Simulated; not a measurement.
## C_Si in Si3N4 (P6_3/m), charge +1

How does the lattice of Si3N4 (P6_3/m) respond to C_Si at charge +1, and which states lie at the filling edge? The model is a cell of 126 host atoms with 1 Si taken out and 1 C put in.

Main program and level: unnamed code; plane-wave PAW DFT, PBEsol; relaxation and single points of a defect supercell at fixed charge in a uniform background.

### Step 1. The starting structure

The cell holds 126 atoms: 53 Si, 72 N and 1 C. Its edges and angles: a = 13.206 Å, b = 13.206 Å, c = 8.731 Å, α = 90.0°, β = 90.0°, γ = 120.0°. It derives from Si3N4 (space group P6_3/m). Nearest the centre at fractional (0.353, 0.473, 0.583): C44 at 0.00 Å, N62 at 1.73 Å, N113 at 1.74 Å, N71 at 1.74 Å, N67 at 1.74 Å, Si86 at 2.91 Å, Si2 at 2.91 Å, Si56 at 3.00 Å. The cell carries charge +1.

Screening for the image-charge correction: ε∞ = (4.29, 4.29, 4.37), ε0 = (8.29, 8.29, 8.25), from a response run on this crystal (DFPT, PBEsol) at that run's own cell.

The cell's shortest repeat is 8.7 Å.

Spin is on, and the cell's moment is fixed at 1 μB.

### Step 2. Geometry, PBEsol

Random displacements of about 0.05 Å break the site symmetry at the start, so that the relaxation can reach a distorted minimum if there is one. Forces are taken at one point at (¼, ¼, ¼). The cell holds 1 electron fewer than the neutral one, with a uniform background that keeps it neutral on the whole. The electron count is odd, so at least one spin is unpaired; this run locks the moment at 1 μB.

Contents of qp1_M1.relax/input.yaml:

```yaml
crystal:
  lattice:
    - [11.43668588, 6.60297367, 0.0]
    - [-11.43668588, 6.60297367, 0.0]
    - [0.0, 0.0, 2.91025578]
  atoms:
    - { symbol: Si, position: [0.01950046, 0.80655545, 0.75] }
    - { symbol: Si, position: [0.3528338, 0.47322211, 0.75] }
    - { symbol: Si, position: [0.68616713, 0.13988878, 0.75] }
    - { symbol: Si, position: [0.21294502, 0.01950046, 0.25] }
    - { symbol: Si, position: [0.54627835, 0.68616713, 0.25] }
    - { symbol: Si, position: [0.87961168, 0.3528338, 0.25] }
    - { symbol: Si, position: [0.13988878, 0.45372165, 0.25] }
    - { symbol: Si, position: [0.47322211, 0.12038832, 0.25] }
    - { symbol: Si, position: [0.80655545, 0.78705498, 0.25] }
    - { symbol: Si, position: [0.19344455, 0.21294502, 0.75] }
    - { symbol: Si, position: [0.52677789, 0.87961168, 0.75] }
    - { symbol: Si, position: [0.86011122, 0.54627835, 0.75] }
    - { symbol: Si, position: [0.12038832, 0.6471662, 0.75] }
    - { symbol: Si, position: [0.45372165, 0.31383287, 0.75] }
    - { symbol: Si, position: [0.78705498, 0.98049954, 0.75] }
    - { symbol: Si, position: [0.31383287, 0.86011122, 0.25] }
    - { symbol: Si, position: [0.6471662, 0.52677789, 0.25] }
    - { symbol: Si, position: [0.98049954, 0.19344455, 0.25] }
    - { symbol: "N", position: [0.0, 0.66666667, 0.75] }
    - { symbol: "N", position: [0.33333333, 0.33333333, 0.75] }
    - { symbol: "N", position: [0.66666667, 0.0, 0.75] }
    - { symbol: "N", position: [0.0, 0.33333333, 0.25] }
    - { symbol: "N", position: [0.33333333, 0.0, 0.25] }
    - { symbol: "N", position: [0.66666667, 0.66666667, 0.25] }
    - { symbol: "N", position: [0.21345843, 0.45653274, 0.75] }
    - { symbol: "N", position: [0.54679176, 0.12319941, 0.75] }
    - { symbol: "N", position: [0.8801251, 0.78986608, 0.75] }
    - { symbol: "N", position: [0.09025902, 0.8801251, 0.25] }
    - { symbol: "N", position: [0.42359235, 0.54679176, 0.25] }
    - { symbol: "N", position: [0.75692569, 0.21345843, 0.25] }
    - { symbol: "N", position: [0.12319941, 0.57640765, 0.25] }
    - { symbol: "N", position: [0.45653274, 0.24307431, 0.25] }
    - { symbol: "N", position: [0.78986608, 0.90974098, 0.25] }
    - { symbol: "N", position: [0.21013392, 0.09025902, 0.75] }
    - { symbol: "N", position: [0.54346726, 0.75692569, 0.75] }
    - { symbol: "N", position: [0.87680059, 0.42359235, 0.75] }
    - { symbol: "N", position: [0.1198749, 0.21013392, 0.25] }
    - { symbol: "N", position: [0.45320824, 0.87680059, 0.25] }
    - { symbol: "N", position: [0.78654157, 0.54346726, 0.25] }
    - { symbol: "N", position: [0.24307431, 0.78654157, 0.75] }
    - { symbol: "N", position: [0.57640765, 0.45320824, 0.75] }
    - { symbol: "N", position: [0.90974098, 0.1198749, 0.75] }
  supercell: [1, 1, 3]
  defects: [{ substitution: { at: 43, symbol: C } }]
total_charge: 1
basis:
  ecutwfc: 420
  xc_grid: 2
hamiltonian:
  xc: pbesol
  pseudopotentials: { kind: paw, paw: { folder: soft_1 }, xc_functional: pbe }
kpoints:
  mp_grid: { grid: [1, 1, 1], shift: [0.25, 0.25, 0.25] }
magnetization:
  spin_polarized: true
  initial_magnetization: 1
  spin_locking: { lock_magnetization: hard }
scf:
  occupations: { method: fixed }
  max_iter: 80
output:
  forces: true
  charged_corrections: { epsilon: [4.29, 4.29, 4.37], static_epsilon: [8.29, 8.29, 8.25] }
relax:
  f_tol: 0.02
  max_steps: 80
  random_displacement: { amplitude: 0.05, seed: 346 }
checkpoint:
  write: "../qp1_M1.relax.run"
  compress: false
  write_wavefunctions: true
  write_every: 100000
```

Command:

```sh
$ dft run input.yaml --threads 8 --pin off --max-ram 22609MiB --backend cpu --events-out ev --progress --plain --runs-dir out
```

Numbers of over 12 decimals in the logs are rounded to 6 here.

Log:

```text
[... repeated set-up lines and file paths are left out, and long positions are rounded to six places ...]
Engine: dft, aarch64-unknown-linux-gnu
Pseudopotentials: kind: paw
Pseudopotential: Si, paw, valence charge 4, recommended cutoff 420 eV (normal), soft_1/Si.paw
Pseudopotential: N, paw, valence charge 5, recommended cutoff 420 eV (normal), soft_1/N.paw
Pseudopotential: C, paw, valence charge 4, recommended cutoff 420 eV (normal), soft_1/C.paw
Functional definition: PBEsol
  exchange = pbesol_x
  correlation = pbesol_c
Crystal: 126 atoms, lattice volume = 1318.628 Å³
Basis set: ecut = 420 eV, 25805 PW (Γ), exchange–correlation on 180×180×120 points (8 copies of the dense FFT grid, shifted against one another)
Bands: 414, of which v1, the nominal top of the filled ones, is band 288 counted from 1 (287 counted from 0)
Symmetry: 1 space group operations
k-points: 1
Non-local potential: Si, projectors of the file, l = 0: 2, l = 1: 2, l = 2: 1
Non-local potential: N, projectors of the file, l = 0: 2, l = 1: 2, l = 2: 1
Non-local potential: C, projectors of the file, l = 0: 2, l = 1: 2, l = 2: 1
PAW form: soft (Blöchl's): semilocal exchange-correlation on the pseudo side does not see the compensation charge
PAW frozen core: Si, regenerated for the run's functional, and the local potential with it (the file was generated under x = pbe(κ = 0.804, μ = 0.219515), c = pbe(β = 0.066725))
PAW frozen core: N, regenerated for the run's functional, and the local potential with it (the file was generated under x = pbe(κ = 0.804, μ = 0.219515), c = pbe(β = 0.066725))
PAW frozen core: C, regenerated for the run's functional, and the local potential with it (the file was generated under x = pbe(κ = 0.804, μ = 0.219515), c = pbe(β = 0.066725))
PAW one-centre angular grid: Si, 110 points (default); XC on 64 Gauss nodes
PAW one-centre angular grid: N, 110 points (default); XC on 64 Gauss nodes
PAW one-centre angular grid: C, 110 points (default); XC on 64 Gauss nodes
Initial density: superposition of atomic densities (chi_scale 0.1, normalization cell, long waves kept (reshape's long-wave potential 0.21 eV rms))
Starting moments: Σ|m| = 1 μB on 126 of 126 sites
Initial wavefunctions: pseudopotential atomic-orbital guess
Functional: x = pbesol(κ = 0.804, μ = 0.123457), c = pbesol(β = 0.046)
SCF iter   1: F=—  HF=-60684.401480 eV  |F-HF|=—  |Δ(HF+E_count)|=         —  Δρ=7.51e-2 (↑7.49e-2 ↓7.51e-2)  dr2=3.17e2  dr2_m=2.41e-1  M=1.000 μB ∫|m|=1.028 μB  β_m=0.30  ethr=3.10e-3  ⟨swp⟩=6.0  Hψ=3288  notcnv=0  defer=246
preconditioner: auto → Resta (q_TF=auto, 2.376 Å⁻¹)  ε∞=3.6  [insulator: Δε(μ)=0.089 eV  Ē_g=15.305 eV  n_scr=282 (ndim 8)  ℏωp=24.5 eV  f_vac=0.009  ε∞_Penn≈3.6]
spin=Collinear: Resta preconditioning applied to the charge; magnetization (m = ρ↑ − ρ↓) channel mixes plain (no charge-response kernel on spin).
SCF iter   2: F=—  HF=-60608.324018 eV  |F-HF|=—  |Δ(HF+E_count)|=    7.61e1  Δρ=3.90e-2 (↑3.81e-2 ↓3.90e-2)  dr2=8.07e1  dr2_m=2.64e-1  M=1.000 μB ∫|m|=1.051 μB  β_m=0.43  ethr=3.10e-3  ⟨swp⟩=3.0  Hψ=1437  notcnv=0  defer=246
SCF iter   3: F=—  HF=-60587.495120 eV  |F-HF|=—  |Δ(HF+E_count)|=    2.08e1  Δρ=1.94e-2 (↑1.55e-2 ↓1.94e-2)  dr2=1.23e1  dr2_m=2.09e-1  M=1.000 μB ∫|m|=1.293 μB  β_m=0.48  ethr=3.10e-3  ⟨swp⟩=3.5  Hψ=1428  notcnv=0  defer=248
SCF iter   4: F=—  HF=-60585.688064 eV  |F-HF|=—  |Δ(HF+E_count)|=    1.81e0  Δρ=1.01e-2 (↑8.59e-3 ↓1.01e-2)  dr2=3.16e0  dr2_m=8.92e-2  M=1.000 μB ∫|m|=1.142 μB  β_m=0.61  ethr=2.13e-3  ⟨swp⟩=3.0  Hψ=1033  notcnv=0  defer=249
SCF iter   5: F=—  HF=-60585.973909 eV  |F-HF|=—  |Δ(HF+E_count)|=   2.86e-1  Δρ=1.13e-2 (↑4.03e-3 ↓1.13e-2)  dr2=5.32e0  dr2_m=2.32e-1  M=1.000 μB ∫|m|=1.192 μB  β_m=0.49  ethr=5.49e-4  ⟨swp⟩=3.5  Hψ=1300  notcnv=0  defer=249
SCF iter   6: F=—  HF=-60585.370934 eV  |F-HF|=—  |Δ(HF+E_count)|=   6.03e-1  Δρ=3.63e-3 (↑1.31e-3 ↓3.63e-3)  dr2=5.81e-1  dr2_m=2.73e-2  M=1.000 μB ∫|m|=1.128 μB  β_m=0.64  ethr=5.49e-4  ⟨swp⟩=3.5  Hψ=1030  notcnv=0  defer=249
SCF iter   7: F=—  HF=-60585.374376 eV  |F-HF|=—  |Δ(HF+E_count)|=   3.44e-3  Δρ=3.81e-3 (↑9.82e-4 ↓3.81e-3)  dr2=6.04e-1  dr2_m=3.97e-2  M=1.000 μB ∫|m|=1.136 μB  β_m=0.52  ethr=1.01e-4  ⟨swp⟩=3.0  Hψ=858  notcnv=0  defer=249
SCF iter   8: F=—  HF=-60585.363854 eV  |F-HF|=—  |Δ(HF+E_count)|=   1.05e-2  Δρ=1.86e-3 (↑5.08e-4 ↓1.86e-3)  dr2=1.26e-1  dr2_m=1.06e-2  M=1.000 μB ∫|m|=1.110 μB  β_m=0.53  ethr=1.01e-4  ⟨swp⟩=2.0  Hψ=588  notcnv=0  defer=249
SCF iter   9: F=—  HF=-60585.362033 eV  |F-HF|=—  |Δ(HF+E_count)|=   1.82e-3  Δρ=1.03e-3 (↑3.17e-4 ↓1.03e-3)  dr2=3.19e-2  dr2_m=3.25e-3  M=1.000 μB ∫|m|=1.103 μB  β_m=0.59  ethr=2.18e-5  ⟨swp⟩=2.5  Hψ=596  notcnv=0  defer=249
SCF iter  10: F=—  HF=-60585.366362 eV  |F-HF|=—  |Δ(HF+E_count)|=   4.33e-3  Δρ=1.09e-3 (↑1.91e-4 ↓1.09e-3)  dr2=5.02e-2  dr2_m=3.37e-3  M=1.000 μB ∫|m|=1.104 μB  β_m=0.56  ethr=5.54e-6  ⟨swp⟩=3.0  Hψ=1033  notcnv=0  defer=249
SCF iter  11: F=—  HF=-60585.365633 eV  |F-HF|=—  |Δ(HF+E_count)|=   7.29e-4  Δρ=5.82e-4 (↑1.34e-4 ↓5.82e-4)  dr2=1.46e-2  dr2_m=9.14e-4  M=1.000 μB ∫|m|=1.102 μB  β_m=0.50  ethr=5.54e-6  ⟨swp⟩=1.0  Hψ=585  notcnv=0  defer=249
SCF iter  12: F=—  HF=-60585.365422 eV  |F-HF|=—  |Δ(HF+E_count)|=   2.10e-4  Δρ=1.39e-4 (↑5.75e-5 ↓1.39e-4)  dr2=7.68e-4  dr2_m=4.23e-5  M=1.000 μB ∫|m|=1.100 μB  β_m=0.47  ethr=2.54e-6  ⟨swp⟩=1.0  Hψ=585  notcnv=0  defer=248
SCF iter  13: F=—  HF=-60585.365020 eV  |F-HF|=—  |Δ(HF+E_count)|=   4.03e-4  Δρ=8.58e-5 (↑3.15e-5 ↓8.58e-5)  dr2=2.75e-4  dr2_m=1.84e-5  M=1.000 μB ∫|m|=1.101 μB  β_m=0.53  ethr=1.34e-7  ⟨swp⟩=2.5  Hψ=1128  notcnv=0  defer=247
SCF iter  14: F=—  HF=-60585.365103 eV  |F-HF|=—  |Δ(HF+E_count)|=   8.29e-5  Δρ=5.38e-5 (↑1.98e-5 ↓5.38e-5)  dr2=1.28e-4  dr2_m=5.92e-6  M=1.000 μB ∫|m|=1.101 μB  β_m=0.46  ethr=4.79e-8  ⟨swp⟩=2.0  Hψ=822  notcnv=0  defer=247
SCF iter  15: F=—  HF=-60585.365123 eV  |F-HF|=—  |Δ(HF+E_count)|=   1.98e-5  Δρ=3.80e-5 (↑1.23e-5 ↓3.80e-5)  dr2=4.51e-5  dr2_m=4.03e-6  M=1.000 μB ∫|m|=1.101 μB  β_m=0.42  ethr=2.23e-8  ⟨swp⟩=2.0  Hψ=921  notcnv=0  defer=247
SCF iter  16: F=—  HF=-60585.365132 eV  |F-HF|=—  |Δ(HF+E_count)|=   9.23e-6  Δρ=1.13e-5 (↑5.91e-6 ↓1.13e-5)  dr2=3.98e-6  dr2_m=4.10e-7  M=1.000 μB ∫|m|=1.101 μB  β_m=0.48  ethr=1.74e-9  ⟨swp⟩=2.0  Hψ=2221  notcnv=0
SCF iter  17: F=—  HF=-60585.365134 eV  |F-HF|=—  |Δ(HF+E_count)|=   2.17e-6  Δρ=5.35e-6 (↑2.87e-6 ↓5.35e-6)  dr2=1.04e-6  dr2_m=6.13e-8  M=1.000 μB ∫|m|=1.101 μB  β_m=0.51  ethr=6.92e-10  ⟨swp⟩=3.0  Hψ=1794  notcnv=0
[...]
relax step   2: F+E_penalty+E_count = -60589.80163068 eV  Δ(F+E_penalty+E_count) = -4.436e0 eV  max|allowed force component| = 2.604e0 eV/Å  Δτ_max = 0.1338 Å  (9 SCF iters, dr2 threshold 1.00e-4 eV, accepted)
relax step   3: F+E_penalty+E_count = -60592.00262640 eV  Δ(F+E_penalty+E_count) = -2.201e0 eV  max|allowed force component| = 4.380e-1 eV/Å  Δτ_max = 0.1248 Å  (9 SCF iters, dr2 threshold 1.00e-4 eV, accepted)
relax step   4: F+E_penalty+E_count = -60592.05465690 eV  Δ(F+E_penalty+E_count) = -5.203e-2 eV  max|allowed force component| = 5.061e-1 eV/Å  Δτ_max = 0.0701 Å  (10 SCF iters, dr2 threshold 1.20e-5 eV, accepted)
relax step   5: F+E_penalty+E_count = -60592.08178191 eV  Δ(F+E_penalty+E_count) = -2.713e-2 eV  max|allowed force component| = 5.883e-2 eV/Å  Δτ_max = 0.0316 Å  (8 SCF iters, dr2 threshold 1.60e-5 eV, accepted)
SCF iter   1: F=—  HF=-60592.083321 eV  |F-HF|=—  |Δ(HF+E_count)|=         —  Δρ=1.38e-4 (↑1.36e-4 ↓1.38e-4)  dr2=7.60e-4  dr2_m=4.59e-6  M=1.000 μB ∫|m|=1.088 μB  β_m=0.30  ethr=1.75e-6  ⟨swp⟩=5.0  Hψ=1586  notcnv=0  defer=249
SCF iter   2: F=—  HF=-60592.083185 eV  |F-HF|=—  |Δ(HF+E_count)|=   1.36e-4  Δρ=9.65e-5 (↑9.65e-5 ↓9.38e-5)  dr2=3.65e-4  dr2_m=1.56e-6  M=1.000 μB ∫|m|=1.088 μB  β_m=0.56  ethr=1.32e-7  ⟨swp⟩=1.0  Hψ=844  notcnv=0  defer=249
SCF iter   3: F=—  HF=-60592.083121 eV  |F-HF|=—  |Δ(HF+E_count)|=   6.37e-5  Δρ=1.49e-4 (↑3.38e-5 ↓1.49e-4)  dr2=8.75e-4  dr2_m=5.11e-5  M=1.000 μB ∫|m|=1.088 μB  β_m=0.42  ethr=6.35e-8  ⟨swp⟩=2.0  Hψ=1161  notcnv=0  defer=242  recentre
SCF iter   4: F=—  HF=-60592.083048 eV  |F-HF|=—  |Δ(HF+E_count)|=   7.25e-5  Δρ=1.65e-5 (↑1.23e-5 ↓1.65e-5)  dr2=1.01e-5  dr2_m=2.59e-7  M=1.000 μB ∫|m|=1.088 μB  β_m=0.44  ethr=6.35e-8  ⟨swp⟩=2.0  Hψ=1089  notcnv=0  defer=242
SCF iter   5: F=—  HF=-60592.082595 eV  |F-HF|=—  |Δ(HF+E_count)|=   4.53e-4  Δρ=7.42e-6 (↑6.35e-6 ↓7.42e-6)  dr2=2.32e-6  dr2_m=5.31e-8  M=1.000 μB ∫|m|=1.088 μB  β_m=0.52  ethr=1.75e-9  ⟨swp⟩=2.0  Hψ=1089  notcnv=0  defer=242
SCF iter   6: F=—  HF=-60592.082595 eV  |F-HF|=—  |Δ(HF+E_count)|=   6.67e-8  Δρ=4.03e-6 (↑2.48e-6 ↓4.03e-6)  dr2=6.41e-7  dr2_m=2.58e-8  M=1.000 μB ∫|m|=1.088 μB  β_m=0.52  ethr=4.03e-10  ⟨swp⟩=3.0  Hψ=1224  notcnv=0  defer=242
SCF iter   7: F=—  HF=-60592.082595 eV  |F-HF|=—  |Δ(HF+E_count)|=   2.14e-9  Δρ=1.77e-6 (↑1.05e-6 ↓1.77e-6)  dr2=1.36e-7  dr2_m=4.29e-9  M=1.000 μB ∫|m|=1.088 μB  β_m=0.48  ethr=1.12e-10  ⟨swp⟩=2.0  Hψ=791  notcnv=0  defer=242
SCF iter   8: F=-60592.082595 eV  HF=-60592.082595 eV  |F-HF|=5.08e-9  |Δ(HF+E_count)|=  4.51e-10  Δρ=6.02e-7 (↑5.76e-7 ↓6.02e-7)  dr2=1.44e-8  dr2_m=2.40e-10  M=1.000 μB ∫|m|=1.088 μB  ethr=1.74e-11  ⟨swp⟩=3.0  Hψ=1889  notcnv=0
SCF 6 converged in 8 iterations: F = -60592.082595 eV  dr2 = 1.44e-8
relax step   6: F+E_penalty+E_count = -60592.08259526 eV  Δ(F+E_penalty+E_count) = -8.134e-4 eV  max|allowed force component| = 1.846e-2 eV/Å  Δτ_max = 0.0041 Å  (8 SCF iters, accepted)
NSCF: frozen V_eff on 1 k-points
the band table was solved once a step of the walk had ended and its energy, with any forces and stress, was formed, with the checks that follow a solve (4413 applications of the Hamiltonian). They found nothing against the state; [...]
SCF converged after 8 iterations
Stability checked in part: among states of this total moment the steps that led to this state did not find it unstable. No probe was made; neither looks for a lower state of another moment (fixed_total_moment; see scf.lower_state_search)
Magnetization: 1.0000 μB (288.0000 up, 287.0000 down)
Absolute magnetization: 1.0899 μB (∫|ρ↑−ρ↓|, with the PAW one-centre terms)
Spin contamination: 0.0004 ħ² per cell (⟨S²⟩ above its minimum at these occupations)
Per-site moments (μB) at R_I (Å): [(-5.194205438518808e-5, 0.718299), (-0.000102752, 0.711641), (-3.6164644881388105e-5, 0.718954), [... 123 left out ...]
Free energy (F): -60592.082595 eV
Harris-Foulkes:  -60592.082595 eV  (|F-HF|=5.08e-9)
Internal energy: -60592.082595 eV  (E = F + TS)
E sigma→0 (E₀):  -60592.082595 eV
Fermi energy:    7.815364 (↑ 7.805624, ↓ 7.815364) eV
--- Per-component energies (eV) ---
  E_band       = 427.750649
  E_kinetic    = 11940.529756
  E_local      = -18359.763991  (includes V_loc(G=0)·N_el)
  E_nonlocal   = 3664.288079
  E_hartree    = 6445.752274
  E_xc         = -7341.313693
  E_vxc        = -8111.358288  (∫ρ·V_xc dr)
  E_paw        = -35387.239366  (= ΣΔE_a)
  E_vpaw       = -1597.514107  (= ΣTr[D̂ρ^β])
  E_aug_tail   = 0.064059  (compensation charges beyond the density's cutoff)
  E_ewald      = -21558.116645
  E_core_change = 3.716932  (= ΣΔE_core)
  E_smearing   = -0.000000  (= −TS)
  E_closure    = 0.000000  (closes the sum)
  E_deformation_potential = 16.180216  (in the stress; not in F)
  Σ components = -60592.082595   (vs F -60592.082595, Δ=0.00e0)
--- Forces (eV/Å), atoms counted from 1 ---
  atom   1  Si     0.00414604    -0.00045316     0.00152826
  atom   2  Si     0.00134593    -0.00002605     0.00898295
  [... 41 atoms left out ...]
  atom  44  C      0.00852842    -0.01846118     0.00173458
  [... 2 atoms left out ...]
  atom  47  Si     0.00118611    -0.00588081     0.00219093
  [... 4 atoms left out ...]
  atom  52  Si     0.00173178    -0.00389085    -0.00095103
  [... 3 atoms left out ...]
  atom  56  Si     0.00560627    -0.00282421    -0.00045160
  [... 5 atoms left out ...]
  atom  62  N     -0.00804377     0.00433198    -0.00019235
  [... 4 atoms left out ...]
  atom  67  N      0.00191436     0.00918846    -0.00521855
  [... 3 atoms left out ...]
  atom  71  N     -0.00481973     0.01010040    -0.01504903
  [... 14 atoms left out ...]
  atom  86  Si     0.00154863     0.00405375    -0.00676931
  [... 26 atoms left out ...]
  atom 113  N     -0.00561216     0.01666354     0.01767476
  [... 13 atoms left out ...]
  max |Σ_I F_I| component: 7.11e-5 eV/Å
--- Charged-cell corrections in eV (Makov–Payne, q = +1.000 e, ε = [8.290, 8.290, 8.250]) ---
  F (periodic)     = -60592.082595  (uncorrected; the corrections below are reported, never added to it)
  E_corr1          = +0.218289  (monopole, q²α_M/2ε̄L, of the cell on which ε is isotropic)
  F Makov-Payne    = -60591.864306  (F + E_corr1; no measured alignment; for a localised charge, not one spread in a band: unchecked)
  no potential alignment in this run, which stands beside a crystal: run the host's input off dft write-host-input, and read the two finished runs by dft place-levels (neither reads a slab, a wire or a sheet, whose cell leaves a vacuum)
--- Band table (eV) ---
  k-point 0 ↑: bands = ["-10.6770", "-9.8172", "-9.6877", "-9.5572", [... 406 left out ...] "17.0289", "17.0525", "17.0895", "17.1049"]
  k-point 0 ↓: bands = ["-10.6532", "-9.8063", "-9.6770", "-9.5439", [... 406 left out ...] "17.0340", "17.0580", "17.0950", "17.1098"]
--- Relaxed structure (6 steps of the walk, 6 accepted, 0 SCFs on fresh bases) ---
  F+E_penalty+E_count = -60592.08259526 eV   max|allowed force component| = 1.846e-2 eV/Å
  atoms:
    - { symbol: Si, position: [0.019737, 0.807066, 0.251081] }
    - { symbol: Si, position: [0.351961, 0.470496, 0.255981] }
    [... 41 atoms left out ...]
    - { symbol: C, position: [0.349786, 0.471818, 0.583175] }
    [... 2 atoms left out ...]
    - { symbol: Si, position: [0.538746, 0.679052, 0.422138] }
    [... 4 atoms left out ...]
    - { symbol: Si, position: [0.196596, 0.221727, 0.583415] }
    [... 3 atoms left out ...]
    - { symbol: Si, position: [0.453102, 0.319694, 0.583603] }
    [... 5 atoms left out ...]
    - { symbol: N, position: [0.336005, 0.350364, 0.583363] }
    [... 4 atoms left out ...]
    - { symbol: N, position: [0.227245, 0.456173, 0.583378] }
    [... 3 atoms left out ...]
    - { symbol: N, position: [0.413906, 0.536999, 0.437072] }
    [... 14 atoms left out ...]
    - { symbol: Si, position: [0.351962, 0.470435, 0.910769] }
    [... 26 atoms left out ...]
    - { symbol: N, position: [0.413969, 0.536918, 0.729417] }
    [... 13 atoms left out ...]
```

Wall time 4.3 min (8 threads of Arm Neoverse V2, shared host); peak memory 5.6 GiB.

The steps of the relaxation:

```csv
step,energy less that of the first step (eV),largest force component (eV/Å)
1,0.0000,3.9013
2,-4.4365,2.6042
3,-6.6375,0.4380
4,-6.6895,0.5061
5,-6.7166,0.0588
6,-6.7175,0.0185
```

The atoms that moved most (Å, from the sites as typed, ahead of the random displacement, the mean shift of all atoms taken out):

```csv
atom,dx,dy,dz,length
N113,0.000,-0.130,-0.181,0.223
N71,-0.002,-0.130,0.177,0.220
N62,-0.167,0.129,-0.001,0.211
N67,0.159,0.087,-0.001,0.181
Si47,-0.008,-0.098,0.047,0.109
Si89,-0.006,-0.096,-0.051,0.109
N119,0.001,-0.104,-0.025,0.107
N35,0.000,-0.104,0.022,0.106
```

The largest force component ends at 0.0185 eV/Å, within the tolerance of 0.02 eV/Å. The energy fell by 6.72 eV, counted from the randomly displaced start.

Neighbours of C44 at the end:

```csv
atom,distance (Å)
N62,1.521
N67,1.525
N71,1.535
N113,1.536
Si2,2.857
Si86,2.860
Si52,2.884
Si56,2.939
Si49,2.951
Si91,2.953
Si47,2.977
Si89,2.979
```

[end of part 1 of 2]

[Logs are printed without paths, hosts, clocks, repeated set-up lines and the standing remarks that a program may print on its own settings, such as how far it seeks lower states.]

[Hosts, paths, dates, database ids (printed as entryN), source tags and the programs' standing remarks are cut or masked in the printed files.]

[A defect's name tells the site on which it was built; relaxed atoms can leave that site.]

[For some hosts the program warned that the k-mesh of the response run may be too coarse for force constants and the static dielectric constant; such warnings are not shown here.]
